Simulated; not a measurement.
# PtSe2 (Sudovikovite, P-3m1): energy less the reference against volume, fitted and tested on a withheld row

The database entry behind the starting cell has ideal inner coordinates that were not refined, so it need not match the best structure at ambient conditions.

System: PtSe2 (Sudovikovite, P-3m1), 2 Se and 1 Pt in the cell. From the study “PtSe2 (Sudovikovite, P-3m1): zone-centre modes under pressure”.

Method: DFT PBE+D3(BJ), scalar-relativistic, plane waves, PAW; PAW set soft_1. Settings shared by all rows: cutoff 420 eV. Spin-orbit coupling is left out, which can matter for the heavy elements here. Only the zone centre was solved, so an instability at another wavevector cannot show here.

Each row is one cell with its response, relaxed at fixed volume as far as symmetry leaves anything free; energies are extrapolated to zero smearing, and E0 is that at rest; shape and atoms are relaxed in each cell where symmetry leaves them free; all runs use 15×15×10 k points and Methfessel-Paxton smearing of 0.2 eV.

The table, with one value held back:

```csv
volume (Å³/atom),energy less the reference (meV/atom)
17.81,51.90
18.206,30.89
18.602,16.11
18.997,6.61
19.393,1.52
19.591,0.36
19.789,0.00
20.185,1.30
20.58,4.74
20.976,?
```

**Question.** What energy less the reference should the row at volume = 20.976 Å³/atom hold? Fit a suitable law to the other rows.

**Law.** Energy against volume follows the Birch–Murnaghan form, which is a polynomial in the Eulerian strain: third order, a cubic in t = (V/19.591)^(−2/3) − 1. In symbols, E = c0 + c1 t + c2 t² + c3 t³, with energy less the reference in meV/atom.

**Fit.** Least squares on 9 rows gives c0 = 0.36359, c1 = 115.081, c2 = 8595.42 and c3 = 24886.4.

```csv
volume (Å³/atom),t,computed,fit,computed − fit
17.81,0.065602,51.90,51.931,-0.031
18.206,0.050094,30.89,30.826,0.064
18.602,0.035137,16.11,16.099,0.011
18.997,0.020738,6.61,6.669,-0.059
19.393,0.006795,1.52,1.550,-0.030
19.591,0,0.36,0.364,-0.004
19.789,-0.0066815,0.00,-0.029,0.029
20.185,-0.019716,1.30,1.245,0.055
20.58,-0.0323,4.74,4.775,-0.035
```

The slope vanishes at t = -0.006901, so the minimum lies at V = 19.591 × (1 + t)^(−3/2) = 19.8 Å³/atom. There B = V d²E/dV² = (4/9)(1 + t)² (d²E/dt²) / V = 57.3 GPa.

**Prediction.** At volume = 20.976 Å³/atom, t = -0.044518, so the law predicts 10.079 meV/atom. The computed value is 9.73 meV/atom, 0.349 below the prediction. The row lies beyond the fitted rows, so this is an extrapolation. The miss is 8.7 times the rms residual of the fit, 0.040.

Wall times in the study that this comes from, which may hold more runs than are used here (PBE+D3(BJ), PtSe2, 3 atoms, cutoff 420 eV), all on 4 threads of Intel Xeon at 2.70GHz, shared host:

| run | k-mesh | runs | wall time |
| --- | --- | --- | --- |
| cell relaxation | 6×6×4 | 1 | 7.7 s |
| cell relaxation | 15×15×10 | 11 | 23 to 44 s each |
| DFPT phonons | 15×15×10 | 10 | 1.8 to 2.7 min each |

[Logs are printed without paths, hosts, clocks, repeated set-up lines and the standing remarks that a program may print on its own settings, such as how far it seeks lower states.]

[Hosts, paths, dates, database ids (printed as entryN), source tags and the programs' standing remarks are cut or masked in the printed files.]
